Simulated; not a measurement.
## ScAl (Pm-3m): vibrational entropy S against temperature, fitted and tested on a withheld row

System: ScAl (Pm-3m), 1 Sc and 1 Al in the cell. Cell as run: a = 3.307, b = 3.307, c = 3.307 Å, angles 90.0, 90.0, 90.0°, 2 atoms. From the study “ScAl (Pm-3m): phonons and vibrational spectra”.

Method: DFT LDA, scalar-relativistic, plane waves, PAW. Settings shared by all rows: cutoff 420 eV, 12×12×12 k-mesh, 4×4×4 q-mesh, Methfessel-Paxton occupations, smearing width 0.15 eV. These are harmonic frequencies at zero temperature: anharmonic shifts, linewidths and thermal expansion are left out.

Harmonic thermodynamic functions per atom, from the density of states. Interpolated from a 4×4×4 q mesh.

Computed values, one withheld:

| temperature (K) | vibrational entropy S (J/mol-atom/K) |
| --- | --- |
| 0 | 0.00 |
| 50 | 1.64 |
| 100 | 6.88 |
| 200 | 18.09 |
| 300 | 26.72 |
| 400 | 33.33 |
| 500 | 38.63 |
| 600 | ? |
| 700 | 46.79 |
| 800 | 50.06 |
| 900 | 52.96 |
| 1000 | 55.56 |

What vibrational entropy S should the row at temperature = 600 K hold? Fit a suitable law to the other rows.

**Law.** At high temperature the harmonic entropy is S = 3R [ln(T/θ₀) + 1] + b/T², with kθ₀ the geometric mean of ħω, so S − 3R ln T is a straight line in 1/T² (3R = 24.943 J/(mol K), T in K). Only rows from 300 K up are used. In symbols, S − 3R ln T = c0 + c1 (10⁴/T²), with vibrational entropy S in J/mol-atom/K.

**Fit.** Least squares on 7 rows: the means are 0.0388556 for 10⁴/T² and -116.401 for S − 3R ln T; the sums about the means are Sxx = 0.00819644 and Sxy = 0.0966552. So c1 = Sxy/Sxx = 11.7923 and c0 = -116.401 − c1 × 0.0388556 = -116.859.

| temperature (K) | 10⁴/T² | S − 3R ln T | computed | fit | computed − fit |
| --- | --- | --- | --- | --- | --- |
| 300 | 0.11111 | -115.5517 | 26.72 | 26.723 | -0.003 |
| 400 | 0.0625 | -116.1175 | 33.33 | 33.326 | 0.004 |
| 500 | 0.04 | -116.3835 | 38.63 | 38.626 | 0.004 |
| 700 | 0.020408 | -116.6162 | 46.79 | 46.788 | 0.002 |
| 800 | 0.015625 | -116.6769 | 50.06 | 50.062 | -0.002 |
| 900 | 0.012346 | -116.7149 | 52.96 | 52.961 | -0.001 |
| 1000 | 0.01 | -116.7429 | 55.56 | 55.562 | -0.002 |

The intercept is 3R (1 − ln θ₀), so θ₀ = exp(1 − c0/3R) = 294 K, or 205 cm⁻¹.

**Prediction.** At temperature = 600 K, 10⁴/T² = 0.027778, the fit gives S − 3R ln T = -116.5314, so the law predicts 43.030 J/mol-atom/K. The computed value is 43.03 J/mol-atom/K, within one unit of its last digit of the prediction. The row lies between fitted rows, so this is an interpolation.

Measured cost: 3.8 min on 4 threads of Arm Neoverse N1, shared host (DFPT phonons, LDA, ScAl, 2 atoms, k-mesh 12×12×12, cutoff 420 eV, q-mesh 4×4×4).

[Hosts, paths, dates, database ids (printed as entryN), source tags and the programs' standing remarks are cut or masked in the printed files.]
